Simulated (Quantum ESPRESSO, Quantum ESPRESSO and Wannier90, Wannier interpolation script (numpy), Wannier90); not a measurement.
# MnHg: anisotropy of the anomalous Hall effect

Aim: see how the Hall vector of MnHg follows the direction of the moments.

Method: PBE, plane waves, spinors with spin–orbit coupling; Wannier interpolation, in Quantum ESPRESSO and Wannier90.

### Step 1. The starting structure

The structure is cubic, space group Pm-3m (No. 221). Conventional cell: a = 3.315 Å, b = 3.315 Å, c = 3.315 Å, α = 90.00°, β = 90.00°, γ = 90.00°. Nearest to Mn lie 8 Hg at 2.87 Å. Hg has 8 Mn at 2.87 Å nearest. Farther neighbours are not listed.

As a file:

```cif
data_structure
_symmetry_space_group_name_H-M 'Pm-3m'
_symmetry_Int_Tables_number 221
_cell_length_a 3.3150
_cell_length_b 3.3150
_cell_length_c 3.3150
_cell_angle_alpha 90.000
_cell_angle_beta 90.000
_cell_angle_gamma 90.000
_cell_volume 36.43
loop_
_atom_site_label
_atom_site_type_symbol
_atom_site_symmetry_multiplicity
_atom_site_Wyckoff_symbol
_atom_site_fract_x
_atom_site_fract_y
_atom_site_fract_z
_atom_site_occupancy
Mn1 Mn 1 b 0.50000 0.50000 0.50000 1
Hg1 Hg 1 a 0.00000 0.00000 0.00000 1
```

The cell is taken from the Crystallography Open Database. 

### Step 2. Self-consistent run, Quantum ESPRESSO

Anomalous and spin Hall currents need spin–orbit coupling here, so the states are spinors from the start. The run fixes the density and the energy scale for the windows of the Wannier step. With the coupling on, the direction of the moments lowers the symmetry and decides which components may be finite.

Starting order: parallel moments, majority spin along (0.00, 0.00, 1.00).

Input file scf.in:

```
&control
  calculation = 'scf', prefix = 'w', outdir = './tmp', pseudo_dir = './pseudo'
/
&system
  ibrav = 0, nat = 2, ntyp = 2
  ecutwfc = 82
  occupations = 'smearing', smearing = 'fd', degauss = 0.003675
  nbnd = 55
  noncolin = .true., lspinorb = .true.
  starting_magnetization(1) = 0.350, angle1(1) = 0.0000, angle2(1) = 0.0000
/
&electrons
  conv_thr = 1e-09, mixing_beta = 0.4, mixing_mode = 'plain', electron_maxstep = 100
/
CELL_PARAMETERS angstrom
 3.31500000 0.00000000 0.00000000
 0.00000000 3.31500000 0.00000000
 0.00000000 0.00000000 3.31500000
ATOMIC_SPECIES
 Mn 1.0 Mn.upf
 Hg 1.0 Hg.upf
ATOMIC_POSITIONS crystal
 Mn 0.50000000 0.50000000 0.50000000
 Hg 0.00000000 0.00000000 0.00000000
K_POINTS automatic
 6 6 6 0 0 0
```

The run is started by

```sh
$ OMP_NUM_THREADS=1 mpirun -n 4 pw.x -nk 4 -in scf.in > scf.out
```

Output:

```text
[excerpt: banner, timings and solver notes left out]
Program PWSCF v.7.5 starts
     bravais-lattice index     =            0
     lattice parameter (alat)  =       6.2644  a.u.
     unit-cell volume          =     245.8370 (a.u.)^3
     number of atoms/cell      =            2
     number of atomic types    =            2
     number of electrons       =        35.00
     number of Kohn-Sham states=           55
[...]
Called by *egterg:
     Called by h_psi:
                                        0.00s GPU  (     492 calls)
     General routines
     Parallel routines
=------------------------------------------------------------------------------=
   JOB DONE.
=------------------------------------------------------------------------------=
=------------------------------------------------------------------------------=
   JOB DONE.
=------------------------------------------------------------------------------=
[key lines of the parts left out:]
total magnetization       =    -0.00    -0.00     4.04 Bohr mag/cell
!    total energy              =    -551.49511760 Ry
the Fermi energy is    16.3715 ev
convergence has been achieved in  12 iterations
```

It took 74 s on 4 MPI ranks of Arm Neoverse V1, shared host.

Read from the output:

```
Fermi energy           : 16.37 eV
magnetization          : 0, 0, 4.04 μB
absolute magnetization : 4.26 μB
```

The run ends ferromagnetic, in the typed pattern.

### Step 3. Non-self-consistent run

This interface needs every point of a uniform mesh, without symmetry, and many empty states for the outer window.

Input file nscf.in:

```
&control
  calculation = 'nscf', prefix = 'w', outdir = './tmp', pseudo_dir = './pseudo', verbosity = 'low'
/
&system
  ibrav = 0, nat = 2, ntyp = 2
  ecutwfc = 82
  occupations = 'smearing', smearing = 'fd', degauss = 0.003675
  nbnd = 90
  noncolin = .true., lspinorb = .true.
  starting_magnetization(1) = 0.350, angle1(1) = 0.0000, angle2(1) = 0.0000
  nosym = .true., noinv = .true.
/
&electrons
  conv_thr = 1e-09, mixing_beta = 0.4, mixing_mode = 'plain', electron_maxstep = 100, diago_full_acc = .true.
/
CELL_PARAMETERS angstrom
 3.31500000 0.00000000 0.00000000
 0.00000000 3.31500000 0.00000000
 0.00000000 0.00000000 3.31500000
ATOMIC_SPECIES
 Mn 1.0 Mn.upf
 Hg 1.0 Hg.upf
ATOMIC_POSITIONS crystal
 Mn 0.50000000 0.50000000 0.50000000
 Hg 0.00000000 0.00000000 0.00000000
K_POINTS crystal
64
 0.0000000000 0.0000000000 0.0000000000 0.01562500
 0.0000000000 0.0000000000 0.2500000000 0.01562500
 0.0000000000 0.0000000000 0.5000000000 0.01562500
 ... (the rest of the uniform mesh)
```

The run is started by

```sh
$ OMP_NUM_THREADS=1 mpirun -n 4 pw.x -nk 4 -in nscf.in > nscf.out
```

Output:

```text
[excerpt: banner, timings and solver notes left out]
[banner, memory and clock lines left out]
     bravais-lattice index     =            0
     lattice parameter (alat)  =       6.2644  a.u.
     unit-cell volume          =     245.8370 (a.u.)^3
     number of atoms/cell      =            2
     number of atomic types    =            2
     number of electrons       =        35.00
     number of Kohn-Sham states=           90
     kinetic-energy cutoff     =      82.0000  Ry
     charge density cutoff     =     328.0000  Ry
[...]
35.1375  35.1697  36.2511  36.9802  39.4223  39.4994  39.6764  39.7499
    40.1416  40.2572  40.4535  40.7178  41.7801  42.0828  43.3032  43.9057
    45.9699  46.0381  46.4781  46.5228  49.6868  49.8700  50.3074  50.5121
    52.1465  52.1764  52.7621  52.8031  52.8808  53.5355  53.7630  53.8678
    54.0928  54.3222
     the Fermi energy is    16.2816 ev
     (compare with:    16.3715 eV, computed in scf)
     XML data file, pseudopotentials, collected wavefunctions
                                        0.00s GPU  (     580 calls)
                                        0.00s GPU  (     580 calls)
```

Elapsed: 2.3 min, on 4 MPI ranks; 9.2 min of CPU time.

### Step 4. Overlaps, projections and spin matrices

Overlaps between neighbouring points give spreads and the position operator; the spin matrices serve the spin current.

Input file pw2wan.in:

```
&inputpp
  outdir = './tmp', prefix = 'w', seedname = 'w'
  write_mmn = .true., write_amn = .true., write_spn = .true., spn_formatted = .true.
/
```

The run is started by

```sh
$ OMP_NUM_THREADS=1 mpirun -n 4 pw2wannier90.x -in pw2wan.in > pw2wannier90.out
```

Output:

```text
[excerpt: banner, timings and solver notes left out]
[banner, memory and clock lines left out]
     Reading nscf_save data
     ./tmp/w.save/
     IMPORTANT: XC functional enforced from input :
     Exchange-correlation= PBE
                           (   1   4   3   4   0   0   0)
     Any further DFT definition will be discarded
     Please, verify this is what you really want
     Reading collected, re-writing distributed wavefunctions
      Spin CASE ( non-collinear )
  Wannier mode is: standalone
  -----------------
  *** Reading nnkp
  -----------------
[...]
0.500000    0.500000    0.500000  1  1  1    1.000000
[... cut ...]
  *** Compute  A projections
  Number of local k points =       64
  AMN calculated
  ---------------
  *** Compute  M
  ---------------
  Number of local k points =       64
  MMN calculated
  ------------------
  *** Compute  Spin
  ------------------
  Number of local k points =       64
  SPIN calculated
  *** Orbital terms are not computed
  *** SHC terms are not computed
  ----------------
  *** Write bands
  ----------------
  *** Plot info is not printed
  *** Parity info is not printed
  ------------
  *** Stop pp
  ------------
     Internal routines:
     Internal routines:
```

Wall time 30 s (4 MPI ranks).

### Step 5. Wannier90

The subspace is chosen for smoothness across the zone with the frozen states kept; with no localisation steps the functions are the projections of the trial orbitals on that subspace.

Input file w.win:

```
num_wann = 36
num_bands = 74
exclude_bands = 1-16
dis_win_max = 51.23
dis_froz_max = 19.37
dis_num_iter = 40
dis_conv_tol = 1e-7
dis_mix_ratio = 0.8
num_iter = 0
conv_tol = 1e-6
conv_window = 4
num_print_cycles = 50
guiding_centres = true
spinors = true
spn_formatted = true
write_u_matrices = true
begin projections
f=0.500000,0.500000,0.500000:s;p;d
f=0.000000,0.000000,0.000000:s;p;d
end projections
begin unit_cell_cart
ang
 3.31500000 0.00000000 0.00000000
 0.00000000 3.31500000 0.00000000
 0.00000000 0.00000000 3.31500000
end unit_cell_cart
begin atoms_frac
Mn 0.50000000 0.50000000 0.50000000
Hg 0.00000000 0.00000000 0.00000000
end atoms_frac
mp_grid = 4 4 4
begin kpoints
 0.0000000000 0.0000000000 0.0000000000
 0.0000000000 0.0000000000 0.2500000000
 0.0000000000 0.0000000000 0.5000000000
 ... (the rest of the uniform mesh)
end kpoints
```

The run is started by

```sh
$ OMP_NUM_THREADS=1 mpirun -n 4 wannier90.x w > wannier90.out
```

Output:

```text
[excerpt: banners, tables of k-points and intermediate centres left out]
                                    SYSTEM
                                    ------
                              Lattice Vectors (Ang)
                    a_1     3.315000   0.000000   0.000000
                    a_2     0.000000   3.315000   0.000000
                    a_3     0.000000   0.000000   3.315000
                   Unit Cell Volume:      36.42928  (Ang^3)
                        Reciprocal-Space Vectors (Ang^-1)
                    b_1     1.895380   0.000000   0.000000
[...]
 All done: wannier90 exiting
```

Wannier90's subspace iteration was stopped at its cap, which is common practice; the check of the interpolation is the first test of the model.

Numbers from this step:

- gauge-invariant spread: 25.88 Å²
- diagonal spread: 5.44e-4 Å²
- off-diagonal spread: 19.04 Å²
- total spread: 44.92 Å²

### Step 6. Sums over the zone

Now the model is summed over the zone. Several meshes show the convergence; the finer ones use the symmetry of the state to skip equivalent points.

A script takes Wannier90's subspace and gauge as they are, with no iterations of its own, and reads the exact spin matrices. Pairs of states closer than 0.02 eV are damped in the spin and orbital sums (the key broadening serves the optics alone). Meshes are rounded to multiples of the Wannier mesh, and the results are averaged over the point group, which imposes its zeros and equalities. Vectors are given as (σ_yz, σ_zx, σ_xy). The axis is that of the majority spin, which the programs print as a positive magnetization (up less down electrons); the magnetic moment of electrons points against their spin, so papers that count along it give the other sign.

Input file berry.in:

```
seed = w
model = wannier90
reduce_mesh = true
fermi_energy = 16.37149
temperature = 300
threads = 4
electrons = 19
moments = -0.000 -0.000 3.979  -0.000 0.000 -0.014
meshes = 28 28 28  64 64 64  96 96 96
outer_window = 6.43 51.23
frozen_window = 6.43 19.37
broadening = 0.1
plane = -0.5 -0.0 -0.5  1 0 0  0 0 1
plane_points = 61
node_window = 0.2
node_mesh = 14
```

The run is started by

```sh
$ python berry.py berry.in
```

Output:

```text
Wannier interpolation of Berry-phase quantities

 bands 74, functions 36, k-points 64 (4 4 4), neighbours 6
 states in the outer window: 64 to 73; frozen: 22 to 26
 subspace: Omega_I = 25.8804 A^2 [...]; least singular value of the projections 2.39e-01; [...]; share on the trial orbitals 0.9890
 total spread 44.9195 A^2
   n      centre (A)                     spread (A^2)
   1    1.6575    1.6575    1.6575     2.0389
   2    1.6575    1.6575    1.6575     1.9963
   3    1.6575    1.6575    1.6575     1.9665
   4    1.6575    1.6575    1.6575     2.0651
   5    1.6575    1.6575    1.6575     1.9659
   6    1.6575    1.6575    1.6575     2.0652
[...]
sums are averaged over 16 operations of the point group (8 with time reversal)
 Fermi level of the model for 19 electrons at 300 K: 16.3081 eV (-63 meV from the typed one)
 model ready after 13 s

 anomalous Hall conductivity at the Fermi level (S/cm)
   mesh            T = 0: yz          zx          xy    |  T: yz          zx          xy       seconds   points summed
   28   28   28          0.0         0.0        56.1  |         0.0         0.0         7.1      16.5     21952
   64   64   64          0.0         0.0        43.9  |         0.0         0.0         7.9      19.5     25920
   96   96   96          0.0         0.0        10.4  |         0.0         0.0        -3.4      56.2     75712
 mesh 28 28 28: spin Hall z:xy x:yz y:zx     110.1     -24.6     -55.5; orbital     722.5     750.7     752.7; Nernst   0.000   0.000  -0.363
 mesh 64 64 64: spin Hall z:xy x:yz y:zx     110.0      -7.4     -54.9; orbital     730.4     746.6     747.5; Nernst   0.000   0.000  -0.237
 mesh 96 96 96: spin Hall z:xy x:yz y:zx     106.8     -10.3     -55.4; orbital     729.8     745.7     745.7; Nernst   0.000   0.000  -0.182
 largest part removed by the averaging on the shifted mesh 28 28 28 (noise of model and mesh): ahc 12, shc 13, ohc 27

 at the Fermi level, T = 300 K: states below 19.000, density of states 1.200 /eV a cell
 anomalous Nernst conductivity yz zx xy (A/(m K)):     0.000     0.000    -0.182
 plasma energies xx yy zz (eV):    5.886    5.886    5.710
 spin moment of the model (muB):    0.000    0.000    4.023
 orbital moment about the atoms (muB):   0.0000   0.0000   0.0243
 spin Hall conductivity ((hbar/e) S/cm); rows current, columns field
   x         0.0        0.0        0.0
             0.0        0.0      -10.3
             0.0       55.4        0.0
   y         0.0        0.0       10.3
             0.0        0.0        0.0
           -55.4        0.0        0.0
   z         0.0      106.8        0.0
          -106.8        0.0        0.0
             0.0        0.0        0.0
 orbital (atom-centred) Hall conductivity ((hbar/e) S/cm); rows current, columns field
   x         0.0        0.0        0.0
             0.0        0.0      745.7
             0.0     -745.7        0.0
   y         0.0        0.0     -745.7
             0.0        0.0        0.0
           745.7        0.0        0.0
   z         0.0      729.8        0.0
          -729.8        0.0        0.0
             0.0        0.0        0.0
[...]
curvature map on 61 x 61 points: largest |Omega| x y z (A^2)       38.5        0.0       21.7

 touching points of neighbouring bands within 0.2 eV: 13 found (3 s; the search isn't exhaustive)
    k (fractional)              lower band  E-EF (eV)  Chern number
  -0.2686   0.0680   0.0000       19       0.197 line or unresolved
   0.0680  -0.2686   0.0000       19       0.197 line or unresolved
  -0.2658  -0.0398   0.0000       19       0.192 line or unresolved
  -0.0398  -0.2658   0.0000       19       0.192 line or unresolved
   0.1609   0.2905   0.0000       19       0.176 line or unresolved
   0.2905   0.1609   0.0000       19       0.176 line or unresolved
   0.0000   0.0000  -0.2621       19       0.189       -1
  -0.2867  -0.1499   0.0000       19       0.188 line or unresolved
  -0.1499  -0.2867   0.0000       19       0.188 line or unresolved
   0.1358  -0.2823   0.0000       19       0.198 line or unresolved
  -0.2823   0.1358   0.0000       19       0.198 line or unresolved
   0.0678   0.2686   0.0000       19       0.197 line or unresolved
   0.2686   0.0678   0.0000       19       0.197 line or unresolved

 done after 114 s
```

Wall time 1.9 min (4 threads); peak memory 0.36 GiB; 7 min of CPU time.

The model could not be held against a path, so its sums are not taken as properties.

Read from the output:

```
least singular value of the projections : 0.2385
```

### Step 7. The state with spin–orbit coupling, Quantum ESPRESSO

The moments are set along another axis, and the chain is run anew.

Starting order: parallel moments, majority spin along (0.58, 0.58, 0.58).

Edit scf.in of step 2 so:

```diff
@@ -9,3 +9,3 @@
   noncolin = .true., lspinorb = .true.
-  starting_magnetization(1) = 0.350, angle1(1) = 0.0000, angle2(1) = 0.0000
+  starting_magnetization(1) = 0.350, angle1(1) = 54.7356, angle2(1) = 45.0000
 /
```

The run is started by

```sh
$ OMP_NUM_THREADS=1 mpirun -n 4 pw.x -nk 4 -in scf.in > scf.out
```

Output:

```text
[excerpt: banner, timings and solver notes left out]
[banner, memory and clock lines left out]
     bravais-lattice index     =            0
     lattice parameter (alat)  =       6.2644  a.u.
     unit-cell volume          =     245.8370 (a.u.)^3
     number of atoms/cell      =            2
     number of atomic types    =            2
     number of electrons       =        35.00
[...]
xc contribution           =     -92.07060682 Ry
     ewald contribution        =    -359.88400397 Ry
     total magnetization       =     2.33     2.33     2.33 Bohr mag/cell
     absolute magnetization    =     4.26 Bohr mag/cell
     convergence has been achieved in  12 iterations
     XML data file, charge density, pseudopotentials, collected wavefunctions
                                        0.00s GPU  (     366 calls)
                                        0.00s GPU  (     366 calls)
[key lines of the parts left out:]
!    total energy              =    -551.49511533 Ry
the Fermi energy is    16.3716 ev
```

It took 60 s on 4 MPI ranks; 4 min of CPU time.

Read from the output:

```yaml
fermi_energy: 16.37 eV
magnetization: 2.33, 2.33, 2.33 μB
absolute_magnetization: 4.26 μB
```

The run ends ferromagnetic, in the typed pattern.

(Continued in part 2 of 2.)

[Logs and program files are shortened in this print: banners, set-up blocks, solver, clock and traceback lines can be left out without a mark of their own.]

[Logs are printed without paths, hosts, clocks, repeated set-up lines and the standing remarks that a program may print on its own settings, such as how far it seeks lower states.]

[Hosts, paths, dates, database ids (printed as entryN), source tags and the programs' standing remarks are cut or masked in the printed files.]

[Where a cell is said to come from a database of computed structures, the database is the Materials Project.]

[Lattice constants of own cells that a recipe calls measured were typed without a cited source.]
